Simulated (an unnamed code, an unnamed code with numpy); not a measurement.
# BN: band edges, effective masses and transport, part 2 of 2

Wanted: the gap, valleys, effective masses and constant-relaxation-time transport of BN.

unnamed code; DFT LDA, scalar-relativistic, plane waves, norm-conserving pseudopotentials.

So far, gap on the ground-state mesh (eV): 4.41 in steps 2, 3 and 5.

## (6) Boltzmann transport at constant relaxation time (continued)

Rigid bands, constant relaxation time; rows that the mesh does not resolve are left out; x, y and z agree. Transport, by row, the first 40 of 48 rows:

```tsv
T (K)	doping (cm^-3, + holes)	mu - E_VBM (eV)	S x (uV/K)	sigma/tau x (1/(Ω m s))	kappa_e/tau x (W/(m K s))	S² sigma/tau x (W/(m K² s))	R_H, B along z (cm³/C)	Lorenz number (1e-8 V²/K²)	conductivity mass (m_e)	minority/majority carriers	mean S with tau ~ 1/DOS (uV/K)
300	-1.00e21	4.791	-27.9	6.59e19	4.77e14	5.14e10	-0.00575	2.41	0.428	2.10e-82	-16.5
300	-3.00e20	4.58	-60.6	2.10e19	1.43e14	7.74e10	-0.0191	2.26	0.402	2.50e-78	-39.3
300	-1.00e20	4.485	-117.6	6.99e18	4.41e13	9.66e10	-0.0575	2.1	0.403	2.90e-76	-85.4
300	-3.00e19	4.428	-201.4	2.09e18	1.24e13	8.47e10	-0.193	1.98	0.405	8.90e-75	-159.7
300	-1.00e19	4.391	-288.7	6.97e17	4.04e12	5.81e10	-0.582	1.94	0.404	1.10e-73	-242.8
300	-3.00e18	4.357	-389.6	2.09e17	1.20e12	3.18e10	-1.94	1.92	0.404	1.40e-72	-342
300	-1.00e18	4.328	-483.4	6.98e16	4.00e11	1.63e10	-5.83	1.91	0.404	1.30e-71	-435.3
300	-1.00e17	4.268	-681.5	6.98e15	3.99e10	3.24e9	-58.3	1.91	0.404	1.30e-69	-633.1
300	1.00e17	0.1672	803.3	4.55e15	2.61e10	2.94e9	52.9	1.91	0.619	1.30e-69	722.4
300	1.00e18	0.1076	605	4.55e16	2.61e11	1.67e10	5.28	1.91	0.619	1.30e-71	524.3
300	3.00e18	0.079	510.6	1.37e17	7.83e11	3.56e10	1.76	1.91	0.619	1.40e-72	430.4
300	1.00e19	0.0471	407.9	4.56e17	2.60e12	7.59e10	0.525	1.9	0.618	1.20e-73	329.4
300	3.00e19	0.0165	316	1.37e18	7.73e12	1.37e11	0.173	1.88	0.617	1.20e-74	242.3
300	1.00e20	-0.0214	219.4	4.58e18	2.53e13	2.20e11	0.0502	1.84	0.616	8.70e-76	162.9
300	3.00e20	-0.0669	135.9	1.36e19	7.70e13	2.52e11	0.0159	1.88	0.62	5.00e-77	108.5
300	1.00e21	-0.1584	61.5	4.35e19	2.90e14	1.64e11	0.00452	2.23	0.648	4.30e-79	43
600	-1.00e21	4.786	-54.8	6.56e19	9.15e14	1.97e11	-0.00574	2.32	0.429	1.40e-41	-33.5
600	-3.00e20	4.568	-111.4	2.08e19	2.59e14	2.58e11	-0.0191	2.08	0.407	3.10e-39	-78.3
600	-1.00e20	4.459	-188.1	6.97e18	8.07e13	2.46e11	-0.0574	1.93	0.404	7.70e-38	-147.7
600	-3.00e19	4.378	-284.4	2.09e18	2.34e13	1.69e11	-0.192	1.87	0.404	1.20e-36	-239.4
600	-1.00e19	4.315	-376.7	6.97e17	7.72e12	9.89e10	-0.577	1.85	0.404	1.20e-35	-330.1
600	-3.00e18	4.251	-479.6	2.09e17	2.31e12	4.81e10	-1.92	1.84	0.404	1.40e-34	-432.4
600	-1.00e18	4.194	-574	6.97e16	7.68e11	2.30e10	-5.77	1.84	0.404	1.30e-33	-526.6
600	-1.00e17	4.074	-772.4	6.97e15	7.68e10	4.16e9	-57.7	1.84	0.404	1.30e-31	-724.9
600	1.00e17	0.3977	887.2	4.45e15	4.51e10	3.50e9	48.2	1.69	0.634	1.30e-31	838
600	1.00e18	0.2786	688.8	4.45e16	4.51e11	2.11e10	4.82	1.69	0.634	1.30e-33	639.7
600	3.00e18	0.2216	594.2	1.33e17	1.35e12	4.71e10	1.6	1.69	0.634	1.50e-34	545.2
600	1.00e19	0.1589	490.6	4.45e17	4.51e12	1.07e11	0.481	1.69	0.634	1.30e-35	442.1
600	3.00e19	0.1007	396.4	1.33e18	1.36e13	2.09e11	0.16	1.7	0.634	1.40e-36	349.3
600	1.00e20	0.0337	294.2	4.43e18	4.57e13	3.83e11	0.0476	1.72	0.636	1.10e-37	251.2
600	3.00e20	-0.0367	203.5	1.32e19	1.41e14	5.46e11	0.0156	1.78	0.641	9.80e-39	168.1
600	1.00e21	-0.1465	114.3	4.24e19	5.13e14	5.54e11	0.00456	2.01	0.664	3.50e-40	85.3
900	-1.00e21	4.776	-80.4	6.52e19	1.30e15	4.21e11	-0.00574	2.22	0.432	7.60e-28	-51.4
900	-3.00e20	4.547	-151	2.05e19	3.67e14	4.67e11	-0.0191	1.99	0.413	4.90e-26	-112
900	-1.00e20	4.418	-234.6	6.89e18	1.17e14	3.79e11	-0.0575	1.88	0.409	7.70e-25	-190.7
900	-3.00e19	4.309	-334.2	2.07e18	3.42e13	2.31e11	-0.192	1.84	0.408	1.10e-23	-287.8
900	-1.00e19	4.219	-427.7	6.91e17	1.13e13	1.26e11	-0.575	1.82	0.408	1.00e-22	-380.4
900	-3.00e18	4.124	-531	2.07e17	3.39e12	5.85e10	-1.92	1.82	0.408	1.10e-21	-483.5
900	-1.00e18	4.038	-625.6	6.91e16	1.13e12	2.70e10	-5.75	1.82	0.408	1.00e-20	-577.9
900	-1.00e17	3.86	-823.9	6.91e15	1.13e11	4.69e9	-57.5	1.82	0.408	1.00e-18	-776.2
```

Mean of the diagonal. Seebeck coefficient against p-type doping:

```tsv
p-type doping (cm^-3)	300 K (μV/K)	600 K (μV/K)	900 K (μV/K)
1.0e17	803	887	935
1.0e18	605	689	736
3.0e18	511	594	642
1.0e19	408	491	538
3.0e19	316	396	444
1.0e20	219	294	341
3.0e20	136	204	249
1.0e21	61.5	114	154
```

Density of states against energy, zero at the valence-band maximum; read off at these points:

```tsv
energy (eV)	density of states (states/eV/cell)
-1.50	0.466
-1.25	0.397
-1.00	0.334
-0.75	0.258
-0.50	0.204
-0.25	0.139
0.00	0.008
0.25	0
0.50	0
0.75	0
1.00	0
1.25	0
1.50	0
1.75	0
2.00	0
2.25	0
2.50	0
2.75	0
3.00	0
3.25	0
3.50	0
3.75	0
4.00	0
4.25	0
4.50	0.024
4.75	0.0495
5.00	0.0645
5.25	0.0770
5.50	0.107
5.75	0.113
```

Settings: bands on 24×24×24 points, 2526 star functions (5 a point), sums on 120×120×120; no shift of the gap.

The thermal density-of-states mass of electrons, 0.89 mₑ, agrees with 0.90 mₑ from the curvature and the valley count.

## (7) Results

- gap: 4.407 eV, indirect
- valence-band maximum: Γ
- conduction-band minimum: X
- electron masses (mₑ): 0.301, 0.301, 0.913
- electron valleys: 3
- hole masses along [100], from the top branch down (mₑ): 0.527, 0.527, 0.521
- hole masses along [111], from the top branch down (mₑ): 1.25, 1.25, 0.243
- Seebeck coefficient at 300 K, n-type 1e19 cm⁻³ (x, y, z): -289, -289, -289 µV/K
- Seebeck coefficient at 300 K, p-type 1e19 cm⁻³ (x, y, z): 408, 408, 408 µV/K

BN has an indirect gap of 4.41 eV at this level, from Γ to X, with conductivity masses of 0.39 mₑ (from the curvature) for electrons and 0.62 mₑ (thermal average) for holes. The conduction valley is strongly anisotropic: its heaviest mass is 3.0 times its lightest. The valence top is 3-fold degenerate, so holes have several branches whose masses depend on direction. At 1e20 cm⁻³ and 300 K the power factor over τ is larger for holes, by a factor of 2.3; equal relaxation times are assumed, which favours heavy bands. Between 1e17 and 1e18 cm⁻³ the Seebeck coefficient of holes falls by 198 µV/K, the (k/e) ln 10 = 198 µV/K a decade of a non-degenerate gas. Semilocal functionals usually give gaps that are too small, and light masses that are too light along with them. The cell is held at the given size, where this functional leaves a pressure of -13.8 GPa; gaps, masses and elastic constants belong to that cell. Without spin–orbit coupling the valence top is threefold; the coupling would split off one band and change the heavy-hole masses.

Wall times in the study that this comes from, which may hold more runs than are used here (unnamed code, LDA, BN, 2 atoms, cutoff 1142.9 eV), all on 8 threads of Arm Neoverse V2, shared host:

| run | k-mesh | dense mesh | wall time |
| --- | --- | --- | --- |
| SCF | 8×8×8 | – | 0.22 s |
| SCF | 12×12×12 | – | 0.49 s |
| SCF, dense-mesh levels and bands, from a saved state | 12×12×12 | 24×24×24 | 1.8 s |
| SCF and states at listed k-points, from a saved state | 12×12×12 | – | 0.79 s |

[Launcher and loader lines and one remark on files are left out of these logs.]

[Logs are printed without paths, hosts, clocks, repeated set-up lines and the standing remarks that a program may print on its own settings, such as how far it seeks lower states.]

[Hosts, paths, dates, database ids (printed as entryN), source tags and the programs' standing remarks are cut or masked in the printed files.]
